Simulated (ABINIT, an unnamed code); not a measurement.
# Excitons of CdTe (F-43m) on ever denser meshes, part 3 of 3

Aim: the absorption spectrum of CdTe (F-43m) with electron-hole interaction, and what each part of the kernel does.

ABINIT 10.8.3 and the unnamed code; PBE and many-body steps on it, plane waves. Known limits of the many-body steps: not at the basis limit; mesh may overstate the screening; no spin-orbit coupling; coarse k mesh; bindings not settled in the k mesh.

So far. Step 12 (Empty states on the mesh, 8×8×8 mesh, 36 bands): On this mesh the gap is 0.934 eV.

## 14. Window without empty bands

Level of this step: Bethe-Salpeter equation on PBE with a scissors shift, plane waves, norm-conserving pseudopotentials (ABINIT).

run.abi reads:

```
acell 3*1.0 Angstrom
rprim 
  0.000000000000 3.240000000000 3.240000000000
  3.240000000000 0.000000000000 3.240000000000
  3.240000000000 3.240000000000 0.000000000000
ntypat 2
znucl 48 52
natom 2
typat 1 2
xred 
  0.000000000000 0.000000000000 0.000000000000
  0.250000000000 0.250000000000 0.250000000000
pp_dirpath "pseudos"
pseudos "Cd.upf, Te.upf"
ecut 47
ngkpt 4 4 4
nshiftk 1
shiftk 0 0 0
kptopt 1
chksymbreak 0
istwfk *1
occopt 1
irdwfk 1
optdriver 99
bs_calctype 1
mbpt_sciss 0.764 eV
bs_loband 20
nband 22
bs_exchange_term 1
bs_coulomb_term 11
bs_coupling 0
bs_algorithm 1
bs_freq_mesh 0 5 0.05 eV
zcut 0.15 eV
ecuteps 4
ecutwfn 23.5
inclvkb 2
irdscr 1
indata_prefix "in"
outdata_prefix "out"
tmpdata_prefix "tmp"
```

Started as:

```console
$ OMP_NUM_THREADS=1 mpirun -n 8 abinit run.abi > log
```

Numbers of over 12 decimals in the logs are rounded to 6 here.

What it wrote:

```text
.Version 10.8.3 of ABINIT. v10.8.2 released Aug 2026.

 Symmetries : space group F-4 3 m (#216); Bravais cF (face-center cubic)
================================================================================
 Values of the parameters that define the memory need of the present run
     intxc =       0    ionmov =       0      iscf =       7    lmnmax =       8
     lnmax =       8     mgfft =      40  mpssoang =       4    mqgrid =    3001
     natom =       2  nloc_mem =       1    nspden =       1   nspinor =       1
    nsppol =       1      nsym =      24    n1xccc =    2501    ntypat =       2
    occopt =       1   xclevel =       2
-    mband =          22        mffmem =           1         mkmem =           1
       mpw =        2525          nfft =       64000          nkpt =           8
================================================================================
  Rough estimation (10% accuracy) of disk space for files :
================================================================================

--------------------------------------------------------------------------------
------------- Echo of variables that govern the present computation ------------
--------------------------------------------------------------------------------
 -outvars: echo values of preprocessed input variables --------
            acell      1.8897261259E+00  1.8897261259E+00  1.8897261259E+00 Bohr

     bs_algorithm           1
     bs_freq_mesh      0.00000000E+00  1.83746611E-01  1.83746611E-03 Hartree
        bs_loband          20
      chksymbreak           0
             ecut      2.35000000E+01 Hartree
          ecuteps      4.00000000E+00 Hartree
          ecutwfn      2.35000000E+01 Hartree
-          fftalg         312
           irdscr           1
[...]
- 48.00000  20.00000  171031                  znucl, zion, pspdat
12 -101130 2 -1 1368                          pspcod,pspxc,lmax,lloc,mmax
     nproj     2     2     2     0
  pspatm : epsatm=   19.67729986
         --- l  ekb(1:nproj) -->
[...]
pspatm: atomic psp has been read  and splines computed

- Te Generated using ONCVPSP code by D. R. Hamann
- 52.00000  24.00000  220131                  znucl, zion, pspdat
12 -101130 3 -1 1294                          pspcod,pspxc,lmax,lloc,mmax
     nproj     2     2     2     2
  pspatm : epsatm=   28.89495404
         --- l  ekb(1:nproj) -->
[...]
2   -3.247931   -0.911641
             3  -10.500497   -3.450012
 pspatm: atomic psp has been read  and splines computed

   2.13717917E+03                                ecore*ucvol(ha*bohr**3)
--------------------------------------------------------------------------------

 ==== K-mesh for the wavefunctions ====
 Number of points in the irreducible wedge :     8
 Reduced coordinates and weights :

     1)     0.00000000E+00  0.00000000E+00  0.00000000E+00       0.01563
     2)     2.50000000E-01  0.00000000E+00  0.00000000E+00       0.12500
     3)     5.00000000E-01  0.00000000E+00  0.00000000E+00       0.06250
[...]
Together with 24 symmetry operations and time-reversal symmetry
 yields    64 points in the full Brillouin Zone.

 ==== Q-mesh for the screening function ====
 Number of points in the irreducible wedge :     8
 Reduced coordinates and weights :

[...]
7)     5.00000000E-01  5.00000000E-01  0.00000000E+00       0.04688
     8)    -2.50000000E-01  5.00000000E-01  2.50000000E-01       0.09375

 Together with 24 symmetry operations and time-reversal symmetry
 yields    64 points in the full Brillouin Zone.

--- !ERROR
message: |
    BSp%nbnds cannot be smaller than homo
    while BSp%nbnds = 22 and Dtset%nelect =    44.00

--- !ERROR
message: |
    BSp%nbnds cannot be smaller than homo
    while BSp%nbnds = 22 and Dtset%nelect =    44.00

--- from the log ---
BSp%nbnds cannot be smaller than homo
    while BSp%nbnds = 22 and Dtset%nelect =    44.00
```

The run stopped with an error.

The program's words: BSp%nbnds cannot be smaller than homo while BSp%nbnds = 22 and Dtset%nelect =    44.00

The fault put into this input: window without empty bands.

## 15. The runs together

| run | mesh | transitions | broadening (eV) | direct gap (eV) | lowest state (eV) | binding (eV) | mesh cell's term (eV) | tallest peak (eV) | height |
| --- | --- | --- | --- | --- | --- | --- | --- | --- | --- |
| excitons | 4×4×4 | 768 | 0.15 | 1.534 | 1.441 | 0.093 | 0.097 | 1.45 | 47.5 |
| triplet (no exchange term) | 4×4×4 | 384 | 0.15 | 1.534 | 1.427 | 0.107 | 0.097 | - | - |
| beyond Tamm-Dancoff | 4×4×4 | 384 | 0.15 | 1.534 | 1.440 | 0.094 | 0.097 | 1.45 | 46.8 |
| model screening | 4×4×4 | 768 | 0.15 | 1.534 | - | - | 0.289 | 1.25 | 45.1 |
| denser, shifted k mesh (6×6×6) | 6×6×6 | 2592 | 0.15 | 1.798 | - | - | 0.193 | 4.95 | 12.6 |
| denser, shifted k mesh (8×8×8) | 8×8×8 | 6144 | 0.15 | 1.698 | - | - | 0.144 | 4.90 | 14.1 |

## 16. Outcome

| Property | Result |
| --- | --- |
| excitons | lowest state 1.441 eV (not settled in the k mesh) |
| triplet (no exchange term) | lowest state 1.427 eV (not settled in the k mesh) |
| beyond Tamm-Dancoff | lowest state 1.440 eV (not settled in the k mesh) |
| model screening | tallest peak 1.2 eV |
| denser, shifted k mesh (6×6×6) | tallest peak 5.0 eV |
| denser, shifted k mesh (8×8×8) | tallest peak 4.9 eV |

In words: On the 4×4×4 mesh the lowest exciton lies at 1.441 eV, 0.093 eV below the direct gap; one cell of the mesh carries a screened Coulomb term of 0.10 eV, so this binding is not shown settled. Triplet (no exchange term), against «excitons (4×4×4)»: the lowest state moves by −0.013 eV (keys changed: nband, bs_exchange_term and bs_freq_mesh). Triplets are dark. Beyond Tamm-Dancoff, against «excitons (4×4×4)»: the lowest state stays within 0.01 eV (keys changed: nband, bs_coupling and bs_freq_mesh). Model screening, against «excitons (4×4×4)»: the tallest peak goes from 1.45 eV to 1.25 eV (keys changed: bs_coulomb_term, bs_algorithm, irdscr, mdf_epsinf, irdden, bs_haydock_niter and bs_haydock_tol). Denser, shifted k mesh (6×6×6), against «model screening (4×4×4)»: the tallest peak goes from 1.25 eV to 4.95 eV (keys changed: ngkpt, shiftk, kptopt and ecuteps). Denser, shifted k mesh (8×8×8), against «denser, shifted k mesh (6×6×6)»: the tallest peak goes from 4.95 eV to 4.90 eV (keys changed: ngkpt). For «beyond Tamm-Dancoff» the program prints the energy to 0.01 eV alone, so further digits and smaller shifts mean nothing. A rigid shift treats all transitions alike. In the G0W0 table the openings from the upper filled bands to the empty bands at the same k run from +0.66 to +0.76 eV (median +0.66), where the shift is +0.76 eV, so peaks stand off by such differences. Lines within a few meV of each other can be one level split by numerical noise, or distinct levels. Screening is static and electronic alone, and only transitions inside the band window count. The many-body steps are scalar-relativistic: spin-orbit coupling is not in them.

[Paths, hosts, dates, memory and timing lines, banners, echoed tables and standing remarks are left out of the program output.]

[Logs are printed without paths, hosts, clocks, repeated set-up lines and the standing remarks that a program may print on its own settings, such as how far it seeks lower states.]

[Runs of the session that timed out or met a known fault of the program may be left out.]

[Hosts, paths, dates, database ids (printed as entryN), source tags and the programs' standing remarks are cut or masked in the printed files.]

[G0W0 gaps are taken among the corrected bands and points alone; a level outside them can change the order at an edge.]

[Where the unnamed code stands beside ABINIT at settings called matched, ABINIT's density can come from a denser mesh and the files from another edition; pairs whose starting gaps differed by over 0.03 eV were left out, so agreement reads better than it is.]
